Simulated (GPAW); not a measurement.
# Cost against accuracy in the optics of BaS, part 2 of 2

Settings are changed, step by step, from a base run on BaS.

GPAW 26.7.0; DFT, PBE, plane-wave PAW (GPAW data sets), scalar-relativistic, RPA, optical limit.

So far, electronic dielectric constant ε∞, mean over x, y and z (by symmetry where fewer were run): step 3 (dielectric function, RPA) 4.50.

### Step 7. Scissors of 1.6 eV

df.py

```python
from gpaw.response.df import DielectricFunction

df = DielectricFunction('full.gpw', frequencies={'type': 'nonlinear', 'domega0': 0.03, 'omega2': 8},
                        ecut=50,
                        eta=0.15,
                        nbands=56,
                        eshift=1.6,
                        txt='df.txt')
for direction in ['x']:
    df.get_dielectric_function(xc='RPA', direction=direction, filename=f'df_{direction}.csv')
```

Command:

```
> OMP_NUM_THREADS=1 python df.py
```

Numbers of over 12 decimals in the logs are rounded to 6 here.

Output:

```text
Using integrator: PointIntegrator
NonLinearFrequencyDescriptor(from 0.000 to 69.002 eV, 504 points)
Nonperiodic BCs:  [False False False]
Using integrator: PointIntegrator
NonLinearFrequencyDescriptor(from 0.000 to 69.002 eV, 504 points)
Nonperiodic BCs:  [False False False]

Calculating chi0 body with:
    Ground state adapter containing:
    Number of spins: 1
    Number of kpoints: 729
    Number of irreducible kpoints: 35
    Number of completely occupied states: 8
    Number of partially occupied states: 8

    Linear response parametrization:
    q_c: [0.0, 0.0, 0.0]
[...]
Calculating chi0 optical extensions with:
    Ground state adapter containing:
    Number of spins: 1
    Number of kpoints: 729
    Number of irreducible kpoints: 35
    Number of completely occupied states: 8
    Number of partially occupied states: 8

    Linear response parametrization:
    Number of frequency points: 504
    Planewave cutoff: 50.0
    Number of bands: 56
    Number of planewaves: 59
    Broadening (eta): 0.15
Integrating chi0 head and wings.

Symmetries of q_c:
    Direct symmetries (Uq -> q): 48
    Indirect symmetries (TUq -> q): 0
In total 48 allowed symmetries.

35 groups of equivalent kpoints. 95.198903% reduction.

Integral kind: spectral function wings
```

Elapsed: 13 s, on 1 thread of Arm Neoverse V1, shared host; peak memory 0.31 GiB.

Numbers from this step:

- electronic dielectric constant ε∞, mean over x, y and z (by symmetry where fewer were run): 3.808
- main peak of Im epsilon, first axis: 8.434 eV

The runs together. Table of Im ε by photon energy; read off at these points:

| photon energy (eV) | base run | scissors of 1.6 eV |
| --- | --- | --- |
| 0.00 | 0 | 0 |
| 0.50 | 0.0198 | 0.00762 |
| 1.00 | 0.0448 | 0.0159 |
| 1.50 | 0.0869 | 0.0257 |
| 2.00 | 0.224 | 0.0385 |
| 2.50 | 0.817 | 0.0574 |
| 3.00 | 1.33 | 0.0910 |
| 3.50 | 1.61 | 0.187 |
| 4.00 | 2.60 | 0.708 |
| 4.50 | 2.99 | 1.46 |
| 5.00 | 3.81 | 1.56 |
| 5.50 | 5.20 | 2.42 |
| 6.00 | 5.51 | 2.87 |
| 6.50 | 5.74 | 3.66 |
| 6.82 | 6.42 | 4.42 |
| 7.00 | 5.42 | 4.87 |
| 7.50 | 5.12 | 4.96 |
| 8.00 | 3.30 | 5.90 |
| 8.50 | 2.60 | 6.24 |
| 9.00 | 1.57 | 5.18 |
| 9.35 | 2.04 | 4.29 |
| 9.50 | 1.53 | 3.74 |
| 10.00 | 1.14 | 2.73 |
| 10.50 | 1.24 | 1.81 |
| 11.00 | 0.976 | 1.91 |
| 11.50 | 0.814 | 1.30 |
| 12.00 | 0.703 | 1.28 |
| 12.50 | 0.654 | 1.02 |
| 13.00 | 0.598 | 0.856 |
| 13.50 | 0.595 | 0.804 |

ε∞ goes from 4.50 to 3.81 and the main peak goes from 6.83 to 8.43 eV, at about the same cost with the bands' step included (this step alone took 13 s, against 13 s).

The Im ε (base run) has its highest peak at 6.82 eV. 

### Step 8. Scissors of 2 eV

df.py, as its differences from that of step 7:

```diff
@@ -6,3 +6,3 @@
                         nbands=56,
-                        eshift=1.6,
+                        eshift=2.0,
                         txt='df.txt')
```

Command:

```
> OMP_NUM_THREADS=1 python df.py
```

Output:

```text
Using integrator: PointIntegrator
NonLinearFrequencyDescriptor(from 0.000 to 69.002 eV, 504 points)
Nonperiodic BCs:  [False False False]
Using integrator: PointIntegrator
NonLinearFrequencyDescriptor(from 0.000 to 69.002 eV, 504 points)
Nonperiodic BCs:  [False False False]

Calculating chi0 body with:
    Ground state adapter containing:
    Number of spins: 1
    Number of kpoints: 729
    Number of irreducible kpoints: 35
    Number of completely occupied states: 8
    Number of partially occupied states: 8

    Linear response parametrization:
    q_c: [0.0, 0.0, 0.0]
[...]
Calculating chi0 optical extensions with:
    Ground state adapter containing:
    Number of spins: 1
    Number of kpoints: 729
    Number of irreducible kpoints: 35
    Number of completely occupied states: 8
    Number of partially occupied states: 8

    Linear response parametrization:
    Number of frequency points: 504
    Planewave cutoff: 50.0
    Number of bands: 56
    Number of planewaves: 59
    Broadening (eta): 0.15
Integrating chi0 head and wings.

Symmetries of q_c:
    Direct symmetries (Uq -> q): 48
    Indirect symmetries (TUq -> q): 0
In total 48 allowed symmetries.

35 groups of equivalent kpoints. 95.198903% reduction.

Integral kind: spectral function wings
```

The job ended after 13 s (1 thread; peak memory 0.31 GiB).

Numbers from this step:

* electronic dielectric constant ε∞, mean over x, y and z (by symmetry where fewer were run): 3.682
* main peak of Im epsilon, first axis: 8.830 eV

The runs together. Im ε against photon energy; read off at these points:

| photon energy (eV) | base run | scissors of 2 eV |
| --- | --- | --- |
| 0.00 | 0 | 0 |
| 0.50 | 0.0198 | 0.00634 |
| 1.00 | 0.0448 | 0.0131 |
| 1.50 | 0.0869 | 0.0210 |
| 2.00 | 0.224 | 0.0307 |
| 2.50 | 0.817 | 0.0440 |
| 3.00 | 1.33 | 0.0645 |
| 3.50 | 1.61 | 0.104 |
| 4.00 | 2.60 | 0.240 |
| 4.50 | 2.99 | 0.840 |
| 5.00 | 3.81 | 1.36 |
| 5.50 | 5.20 | 1.65 |
| 6.00 | 5.51 | 2.64 |
| 6.50 | 5.74 | 3.02 |
| 6.82 | 6.42 | 3.49 |
| 7.00 | 5.42 | 3.85 |
| 7.50 | 5.12 | 5.24 |
| 8.00 | 3.30 | 5.56 |
| 8.50 | 2.60 | 5.82 |
| 8.83 | 1.91 | 6.49 |
| 9.00 | 1.57 | 5.49 |
| 9.35 | 2.04 | 5.16 |
| 9.50 | 1.53 | 5.14 |
| 10.00 | 1.14 | 3.34 |
| 10.50 | 1.24 | 2.62 |
| 11.00 | 0.976 | 1.61 |
| 11.50 | 0.814 | 1.57 |
| 12.00 | 0.703 | 1.17 |
| 12.50 | 0.654 | 1.27 |
| 13.00 | 0.598 | 0.996 |
| 13.50 | 0.595 | 0.839 |

ε∞ goes from 4.50 to 3.68 and the main peak goes from 6.83 to 8.83 eV, at about the same cost with the bands' step included (this step alone took 13 s, against 13 s).

The Im ε (base run) has its highest peak at 6.82 eV. 

### Step 9. The ladder

Times include the step that made the bands; memory is that of the last step alone.

Times are for 1 thread of Arm Neoverse V1, shared host. Results by setting:

| no. | run | electronic dielectric constant ε∞, mean over x, y and z (by symmetry where fewer were run) | main peak of Im epsilon, first axis (eV) | time | memory (GiB) |
| --- | --- | --- | --- | --- | --- |
| 1 | dielectric function, RPA | 4.501 | 6.832 | 1.9 min | 0.31 |
| 2 | scissors of 0.4 eV | 4.290 | 7.231 | 1.9 min | 0.31 |
| 3 | scissors of 0.8 eV | 4.108 | 7.631 | 1.9 min | 0.31 |
| 4 | scissors of 1.2 eV | 3.949 | 8.031 | 1.9 min | 0.31 |
| 5 | scissors of 1.6 eV | 3.808 | 8.434 | 1.9 min | 0.31 |
| 6 | scissors of 2 eV | 3.682 | 8.830 | 1.9 min | 0.31 |

### Step 10. Outcome

| Item | Value |
| --- | --- |
| electronic dielectric constant ε∞, mean over x, y and z (by symmetry where fewer were run) (RPA) | 4.50 |
| main peak of Im epsilon, first axis | 6.83 eV |
| centre of weight of the strongest loss peak in the window, first axis | 11.1 eV |

In words: ε∞ moves most in “scissors of 2 eV” (-18 %), “scissors of 1.6 eV” (-15 %) and “scissors of 1.2 eV” (-12 %). On the mesh the gap is 2.17 eV and the least direct gap 2.30 eV, so on this mesh the band edges lie at different points. Across the runs of step 9 the electronic dielectric constant ε∞, mean over x, y and z (by symmetry where fewer were run) runs from 3.68 (scissors of 2 eV) to 4.50 (dielectric function, RPA). Excitons and phonon-assisted transitions are missing; PBE gaps are as a rule too small, which pulls the onset down and ε∞ up. Spin-orbit coupling is left out although heavy atoms are present. The sum runs over mesh points, so small or evenly spaced maxima can still be ripples of the mesh.

[Machine, clock and banner lines and Python warnings are left out of the logs.]

[Logs are printed without paths, hosts, clocks, repeated set-up lines and the standing remarks that a program may print on its own settings, such as how far it seeks lower states.]

[Hosts, paths, dates, database ids (printed as entryN), source tags and the programs' standing remarks are cut or masked in the printed files.]
